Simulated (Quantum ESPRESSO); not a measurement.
# CaCo2P2: which magnetic order is lowest

Wanted: the moments of CaCo2P2 and the energy of each order that was tried.

Calculated with Quantum ESPRESSO 7.5; LDA; plane waves with GBRV 1.5 LDA potentials, no spin-orbit coupling.

Experimental background.

For CaCo2P2, ThCr2Si2-type (literature value), “Physical Properties of Metallic Antiferromagnetic CaCo1.86As2 Single Crystals” (2014, arxiv:1402.6725) quotes earlier work: moment (ordered moment per Co, in ab plane) 0.32 ± 0.02 μB [Literature value cited for comparison].

**1. Starting point**

Symmetry: I4/mmm, No. 139, tetragonal system. The conventional cell has a = 3.846 Å, b = 3.846 Å, c = 9.520 Å, α = 90.00°, β = 90.00°, γ = 90.00°. Nearest to Ca lie 10 P at 3.00 to 3.48 Å and 8 Co at 3.06 Å. Nearest to Co lie 4 P at 2.22 Å and 4 Co at 2.72 Å and 4 Ca at 3.06 Å. Nearest to P lie 4 Co at 2.22 Å and 5 P at 2.56 to 3.50 Å and 5 Ca at 3.00 to 3.48 Å. Farther neighbours are not listed.

The cell comes from Materials Project 2023-11-01, a database of computed structures, and need not be the stable phase.

**2. Run 1 (ferro ++)**

The signs are those of the starting moments on the seeded atoms, the atoms that are given a moment.

Contents of pw.in:

```
&CONTROL
  calculation = 'scf'
  prefix = 'pwscf'
  outdir = './tmp'
  pseudo_dir = './pseudo'
  disk_io = 'nowf'
/
&SYSTEM
  ibrav = 0
  nat = 5
  ntyp = 3
  ecutwfc = 40
  ecutrho = 280
  nbnd = 39
  occupations = 'smearing'
  smearing = 'fd'
  degauss = 0.00734986
  nspin = 2
  starting_magnetization(1) = 0
  starting_magnetization(2) = 0.1176
  starting_magnetization(3) = 0
/
&ELECTRONS
  conv_thr = 1d-08
  electron_maxstep = 150
  mixing_beta = 0.3
/
ATOMIC_SPECIES
Ca     40.0780 ca_lda_v1.uspp.F.UPF
Co     58.9332 co_lda_v1.2.uspp.F.UPF
P      30.9738 p_lda_v1.5.uspp.F.UPF
CELL_PARAMETERS angstrom
  -1.9227612380    1.9227612380    4.7599417036
   1.9227612380   -1.9227612380    4.7599417036
   1.9227612380    1.9227612380   -4.7599417036
ATOMIC_POSITIONS crystal
Ca      0.0000000000    0.0000000000    0.0000000000
Co      0.2500000000    0.7500000000    0.5000000000
Co      0.7500000000    0.2500000000    0.5000000000
P       0.6343299000    0.6343299000    0.0000000000
P       0.3656701000    0.3656701000    0.0000000000
K_POINTS automatic
10 10 10 0 0 0
```

Launch:

```
$ OMP_NUM_THREADS=1 mpirun -n 4 pw.x -nk 4 -in pw.in > pw.out
```

Output:

```text
Program PWSCF v.7.5 starts

     Message from routine setup:
     using ibrav=0 with symmetry is DISCOURAGED, use correct ibrav instead

     K-points division:     npool     =       4
     Subspace diagonalization in iterative solution of the eigenvalue problem:

     G-vector sticks info
     --------------------
     sticks:   dense  smooth     PW     G-vecs:    dense   smooth      PW
     Sum        2065    1169    425                37631    16257    3549

     Using Slab Decomposition

     bravais-lattice index     =            0
     lattice parameter (alat)  =      10.3593  a.u.
     unit-cell volume          =     475.0168 (a.u.)^3
     number of atoms/cell      =            5
     number of atomic types    =            3
     number of electrons       =        54.00
     number of Kohn-Sham states=           39
     kinetic-energy cutoff     =      40.0000  Ry
     charge density cutoff     =     280.0000  Ry
     scf convergence threshold =      1.0E-08
     mixing beta               =       0.3000
     number of iterations used =            8  plain     mixing
     Exchange-correlation=  SLA  PZ   NOGX NOGC
                           (   1   1   0   0   0   0   0)

     celldm(1)=  10.359262  celldm(2)=   0.000000  celldm(3)=   0.000000
     celldm(4)=   0.000000  celldm(5)=   0.000000  celldm(6)=   0.000000

     crystal axes: (cart. coord. in units of alat)
               a(1) = (  -0.350748   0.350748   0.868304 )
               a(2) = (   0.350748  -0.350748   0.868304 )
               a(3) = (   0.350748   0.350748  -0.868304 )

     reciprocal axes: (cart. coord. in units 2 pi/alat)
               b(1) = ( -0.000000  1.425524  0.575835 )
               b(2) = (  1.425524 -0.000000  0.575835 )
               b(3) = (  1.425524  1.425524  0.000000 )

     PseudoPot. # 1 for Ca read from file:
     ca_lda_v1.uspp.F.UPF
     Pseudo is Ultrasoft + core correction, Zval = 10.0
     Generated by new atomic code, or converted to UPF format
     Using radial grid of  845 points,  6 beta functions with:
                l(1) =   0
                l(2) =   0
                l(3) =   1
                l(4) =   1
                l(5) =   2
                l(6) =   2
     Q(r) pseudized with  8 coefficients,  rinner =    1.500   1.500   1.500
                                                       1.500   1.500

     PseudoPot. # 2 for Co read from file:
     co_lda_v1.2.uspp.F.UPF
     Pseudo is Ultrasoft + core correction, Zval = 17.0
     Generated by new atomic code, or converted to UPF format
     Using radial grid of  863 points,  6 beta functions with:
                l(1) =   0
                l(2) =   0
                l(3) =   1
                l(4) =   1
                l(5) =   2
                l(6) =   2
     Q(r) pseudized with  8 coefficients,  rinner =    1.200   1.200   1.200
                                                       1.200   1.200

     PseudoPot. # 3 for P  read from file:
     p_lda_v1.5.uspp.F.UPF
     Pseudo is Ultrasoft + core correction, Zval =  5.0
     Generated by new atomic code, or converted to UPF format
     Using radial grid of  903 points,  6 beta functions with:
                l(1) =   0
                l(2) =   0
                l(3) =   1
                l(4) =   1
                l(5) =   2
                l(6) =   2
     Q(r) pseudized with  8 coefficients,  rinner =    1.300   1.300   1.300
                                                       1.300   1.300

     atomic species   valence    mass     pseudopotential
     Ca               10.00    40.07800     Ca( 1.00)
     Co               17.00    58.93320     Co( 1.00)
     P                 5.00    30.97380     P ( 1.00)

     Starting magnetic structure
     atomic species   magnetization
     Ca              0.000
     Co              0.118
     P               0.000

     16 Sym. Ops., with inversion, found

   Cartesian axes

     site n.     atom                  positions (alat units)
         1        Ca     tau(   1) = (   0.0000000   0.0000000   0.0000000  )
         2        Co     tau(   2) = (   0.3507482  -0.0000000   0.4341519  )
         3        Co     tau(   3) = (  -0.0000000   0.3507482   0.4341519  )
         4        P      tau(   4) = (   0.0000000   0.0000000   1.1015821  )
         5        P      tau(   5) = (   0.0000000   0.0000000   0.6350255  )

     number of k points=   102  Fermi-Dirac smearing, width (Ry)=  0.0073

     Number of k-points >= 100: set verbosity='high' to print them.

     Dense  grid:    37631 G-vectors     FFT dimensions: (  60,  60,  60)

     Smooth grid:    16257 G-vectors     FFT dimensions: (  45,  45,  45)

     Check: negative core charge=   -0.000022
     Generating pointlists ...
     new r_m :   0.2261 (alat units)  2.3423 (a.u.) for type    1
     new r_m :   0.1667 (alat units)  1.7272 (a.u.) for type    2
     new r_m :   0.1667 (alat units)  1.7272 (a.u.) for type    3

     Initial potential from superposition of free atoms

     starting charge      51.9950, renormalised to      54.0000
     Starting wfcs are   44 randomized atomic wfcs

     Self-consistent Calculation

     iteration #  1     ecut=    40.00 Ry     beta= 0.30
     Davidson diagonalization with overlap
     ethr =  1.00E-02,  avg # of iterations =  4.6

     total energy              =    -694.86603109 Ry
     estimated scf accuracy    <      21.96741104 Ry

     total magnetization       =     2.02 Bohr mag/cell
     absolute magnetization    =     2.32 Bohr mag/cell

     iteration #  2     ecut=    40.00 Ry     beta= 0.30
     Davidson diagonalization with overlap
     ethr =  1.00E-02,  avg # of iterations =  3.0

     total energy              =    -701.81334159 Ry
     estimated scf accuracy    <      27.86751211 Ry

     total magnetization       =     0.16 Bohr mag/cell
     absolute magnetization    =     0.24 Bohr mag/cell

     iteration #  3     ecut=    40.00 Ry     beta= 0.30
     Davidson diagonalization with overlap
     ethr =  1.00E-02,  avg # of iterations =  2.0

     total energy              =    -702.58053895 Ry
     estimated scf accuracy    <       3.03090346 Ry

     total magnetization       =     0.85 Bohr mag/cell
     absolute magnetization    =     0.97 Bohr mag/cell

     [... further iterations left out ...]

     iteration # 13     ecut=    40.00 Ry     beta= 0.30
     Davidson diagonalization with overlap
     ethr =  7.08E-08,  avg # of iterations =  1.5

     total energy              =    -703.07930376 Ry
     estimated scf accuracy    <       0.00000422 Ry

     total magnetization       =     0.90 Bohr mag/cell
     absolute magnetization    =     0.96 Bohr mag/cell

     iteration # 14     ecut=    40.00 Ry     beta= 0.30
     Davidson diagonalization with overlap
     ethr =  7.82E-09,  avg # of iterations =  1.7

     total energy              =    -703.07930420 Ry
     estimated scf accuracy    <       0.00000052 Ry

     total magnetization       =     0.89 Bohr mag/cell
     absolute magnetization    =     0.96 Bohr mag/cell

     iteration # 15     ecut=    40.00 Ry     beta= 0.30
     Davidson diagonalization with overlap
     ethr =  9.63E-10,  avg # of iterations =  2.1

     total energy              =    -703.07930433 Ry
     estimated scf accuracy    <       0.00000003 Ry

     total magnetization       =     0.89 Bohr mag/cell
     absolute magnetization    =     0.96 Bohr mag/cell

     iteration # 16     ecut=    40.00 Ry     beta= 0.30
     Davidson diagonalization with overlap
     ethr =  5.88E-11,  avg # of iterations =  4.5

     Magnetic moment per site  (integrated on atomic sphere of radius R)
     atom   1 (R=0.226)  charge=  8.5409  magn=  0.0062
     atom   2 (R=0.167)  charge= 15.1071  magn=  0.4278
     atom   3 (R=0.167)  charge= 15.1071  magn=  0.4278
     atom   4 (R=0.167)  charge=  2.5191  magn=  0.0038
     atom   5 (R=0.167)  charge=  2.5191  magn=  0.0038

     End of self-consistent calculation

     Number of k-points >= 100: set verbosity='high' to print the bands.

     the Fermi energy is    13.3334 ev

!    total energy              =    -703.07930458 Ry
     estimated scf accuracy    <          8.2E-09 Ry
     smearing contrib. (-TS)   =      -0.00886088 Ry
     internal energy E=F+TS    =    -703.07044370 Ry

     The total energy is F=E-TS. E is the sum of the following terms:
     one-electron contribution =    -496.62095349 Ry
     hartree contribution      =     274.93394453 Ry
     xc contribution           =     -88.59974875 Ry
     ewald contribution        =    -392.78368599 Ry

     total magnetization       =     0.89 Bohr mag/cell
     absolute magnetization    =     0.95 Bohr mag/cell

     convergence has been achieved in  16 iterations

=------------------------------------------------------------------------------=
   JOB DONE.
=------------------------------------------------------------------------------=
```

The job ended after 2.6 min (4 MPI ranks of Intel Xeon Platinum 8375C at 2.90GHz (Ice Lake), shared host; peak memory 0.72 GiB; 10 min of CPU time).

Spin moment in the atom's sphere by atom:

```
atom  spin moment in the atom's sphere (μB)
 Ca1                                  0.006
 Co2                                  0.428
 Co3                                  0.428
  P4                                  0.004
  P5                                  0.004
```

Numbers from this step:

* smearing term TS: 0.1206 eV
* magnetization: 0.886 μB
* absolute magnetization: 0.952 μB
* final state: ferromagnetic

**3. Run 2 (antiferro +−)**

Changes to pw.in since step 2:

```diff
@@ -10,6 +10,6 @@
   nat = 5
-  ntyp = 3
+  ntyp = 4
   ecutwfc = 40
   ecutrho = 280
-  nbnd = 39
+  nbnd = 37
   occupations = 'smearing'
@@ -20,3 +20,4 @@
   starting_magnetization(2) = 0.1176
-  starting_magnetization(3) = 0
+  starting_magnetization(3) = -0.1176
+  starting_magnetization(4) = 0
 /
@@ -29,3 +30,4 @@
 Ca     40.0780 ca_lda_v1.uspp.F.UPF
-Co     58.9332 co_lda_v1.2.uspp.F.UPF
+Co1    58.9332 co_lda_v1.2.uspp.F.UPF
+Co2    58.9332 co_lda_v1.2.uspp.F.UPF
 P      30.9738 p_lda_v1.5.uspp.F.UPF
@@ -37,4 +39,4 @@
 Ca      0.0000000000    0.0000000000    0.0000000000
-Co      0.2500000000    0.7500000000    0.5000000000
-Co      0.7500000000    0.2500000000    0.5000000000
+Co1     0.2500000000    0.7500000000    0.5000000000
+Co2     0.7500000000    0.2500000000    0.5000000000
 P       0.6343299000    0.6343299000    0.0000000000
```

Output:

```text
[banner, memory and clock lines left out]
Program PWSCF v.7.5 starts

     Message from routine setup:
     using ibrav=0 with symmetry is DISCOURAGED, use correct ibrav instead

     bravais-lattice index     =            0
     lattice parameter (alat)  =      10.3593  a.u.
     unit-cell volume          =     475.0168 (a.u.)^3
     number of atoms/cell      =            5
     number of atomic types    =            4
     number of electrons       =        54.00
     number of Kohn-Sham states=           37
     kinetic-energy cutoff     =      40.0000  Ry
     charge density cutoff     =     280.0000  Ry
     scf convergence threshold =      1.0E-08
     mixing beta               =       0.3000
     number of iterations used =            8  plain     mixing
     Exchange-correlation=  SLA  PZ   NOGX NOGC
                           (   1   1   0   0   0   0   0)

     celldm(1)=  10.359262  celldm(2)=   0.000000  celldm(3)=   0.000000
     celldm(4)=   0.000000  celldm(5)=   0.000000  celldm(6)=   0.000000

     crystal axes: (cart. coord. in units of alat)
               a(1) = (  -0.350748   0.350748   0.868304 )
               a(2) = (   0.350748  -0.350748   0.868304 )
               a(3) = (   0.350748   0.350748  -0.868304 )

     reciprocal axes: (cart. coord. in units 2 pi/alat)
               b(1) = ( -0.000000  1.425524  0.575835 )
               b(2) = (  1.425524 -0.000000  0.575835 )
               b(3) = (  1.425524  1.425524  0.000000 )

     PseudoPot. # 1 for Ca read from file:
     ca_lda_v1.uspp.F.UPF
     Pseudo is Ultrasoft + core correction, Zval = 10.0

     PseudoPot. # 2 for Co read from file:
     co_lda_v1.2.uspp.F.UPF
     Pseudo is Ultrasoft + core correction, Zval = 17.0

     PseudoPot. # 3 for Co read from file:
     co_lda_v1.2.uspp.F.UPF
     Pseudo is Ultrasoft + core correction, Zval = 17.0

     PseudoPot. # 4 for P  read from file:
     p_lda_v1.5.uspp.F.UPF
     Pseudo is Ultrasoft + core correction, Zval =  5.0

     atomic species   valence    mass     pseudopotential
     Ca               10.00    40.07800     Ca( 1.00)
     Co1              17.00    58.93320     Co( 1.00)
     Co2              17.00    58.93320     Co( 1.00)
     P                 5.00    30.97380     P ( 1.00)

     Starting magnetic structure
     atomic species   magnetization
     Ca              0.000
     Co1             0.118
     Co2            -0.118
     P               0.000

      8 Sym. Ops. (no inversion) found

   Cartesian axes

     site n.     atom                  positions (alat units)
         1        Ca     tau(   1) = (   0.0000000   0.0000000   0.0000000  )
         2        Co1    tau(   2) = (   0.3507482  -0.0000000   0.4341519  )
         3        Co2    tau(   3) = (  -0.0000000   0.3507482   0.4341519  )
         4        P      tau(   4) = (   0.0000000   0.0000000   1.1015821  )
         5        P      tau(   5) = (   0.0000000   0.0000000   0.6350255  )

     number of k points=   102  Fermi-Dirac smearing, width (Ry)=  0.0073

     Number of k-points >= 100: set verbosity='high' to print them.

     Dense  grid:    37631 G-vectors     FFT dimensions: (  60,  60,  60)

     Smooth grid:    16257 G-vectors     FFT dimensions: (  45,  45,  45)

     Check: negative core charge=   -0.000022
     Generating pointlists ...
     new r_m :   0.2261 (alat units)  2.3423 (a.u.) for type    1
     new r_m :   0.1667 (alat units)  1.7272 (a.u.) for type    2
     new r_m :   0.1667 (alat units)  1.7272 (a.u.) for type    3
     new r_m :   0.1667 (alat units)  1.7272 (a.u.) for type    4

     Initial potential from superposition of free atoms

     starting charge      51.9950, renormalised to      54.0000
     Starting wfcs are   44 randomized atomic wfcs

     Self-consistent Calculation

     iteration #  1     ecut=    40.00 Ry     beta= 0.30
     Davidson diagonalization with overlap
     ethr =  1.00E-02,  avg # of iterations =  3.8

     total energy              =    -695.35987156 Ry
     estimated scf accuracy    <      20.94808063 Ry

     total magnetization       =     0.00 Bohr mag/cell
     absolute magnetization    =     2.22 Bohr mag/cell

     iteration #  2     ecut=    40.00 Ry     beta= 0.30
     Davidson diagonalization with overlap
     ethr =  1.00E-02,  avg # of iterations =  3.0

     total energy              =    -701.74973266 Ry
     estimated scf accuracy    <      26.68340997 Ry

     total magnetization       =     0.00 Bohr mag/cell
     absolute magnetization    =     0.24 Bohr mag/cell

     [... further iterations left out ...]

     iteration # 16     ecut=    40.00 Ry     beta= 0.30
     Davidson diagonalization with overlap
     ethr =  3.67E-10,  avg # of iterations =  2.0

     total energy              =    -703.07867194 Ry
     estimated scf accuracy    <       0.00000004 Ry

     total magnetization       =     0.00 Bohr mag/cell
     absolute magnetization    =     0.00 Bohr mag/cell

     iteration # 17     ecut=    40.00 Ry     beta= 0.30
     Davidson diagonalization with overlap
     ethr =  7.96E-11,  avg # of iterations =  2.8

     Magnetic moment per site  (integrated on atomic sphere of radius R)
     atom   1 (R=0.226)  charge=  8.5400  magn=  0.0000
     atom   2 (R=0.167)  charge= 15.1093  magn=  0.0017
     atom   3 (R=0.167)  charge= 15.1093  magn=  0.0017
     atom   4 (R=0.167)  charge=  2.5179  magn=  0.0000
     atom   5 (R=0.167)  charge=  2.5179  magn=  0.0000

     End of self-consistent calculation

     Number of k-points >= 100: set verbosity='high' to print the bands.

     the Fermi energy is    13.3417 ev

!    total energy              =    -703.07867196 Ry
     estimated scf accuracy    <          8.6E-09 Ry
     smearing contrib. (-TS)   =      -0.01158306 Ry
     internal energy E=F+TS    =    -703.06708889 Ry

     The total energy is F=E-TS. E is the sum of the following terms:
     one-electron contribution =    -496.66393799 Ry
     hartree contribution      =     274.97257049 Ry
     xc contribution           =     -88.59203540 Ry
     ewald contribution        =    -392.78368599 Ry

     total magnetization       =     0.00 Bohr mag/cell
     absolute magnetization    =     0.00 Bohr mag/cell

     convergence has been achieved in  17 iterations
```

Wall time 2.6 min (4 MPI ranks); peak memory 0.72 GiB; 10 min of CPU time.

Spin moment in the atom's sphere by atom:

```csv
atom,spin moment in the atom's sphere (μB)
Ca1,0.0000
Co2,0.0017
Co3,0.0017
P4,0.0000
P5,0.0000
```

This step gave:

* smearing term TS: 0.1576 eV
* magnetization: 0 μB
* absolute magnetization: 0 μB
* final state: non-magnetic

(Part 1 of 2 ends here.)

[Logs and program files are shortened in this print: banners, set-up blocks, solver, clock and traceback lines can be left out without a mark of their own.]

[Logs are printed without paths, hosts, clocks, repeated set-up lines and the standing remarks that a program may print on its own settings, such as how far it seeks lower states.]

[Hosts, paths, dates, database ids (printed as entryN), source tags and the programs' standing remarks are cut or masked in the printed files.]

[Where a cell is said to come from a database of computed structures, the database is the Materials Project.]
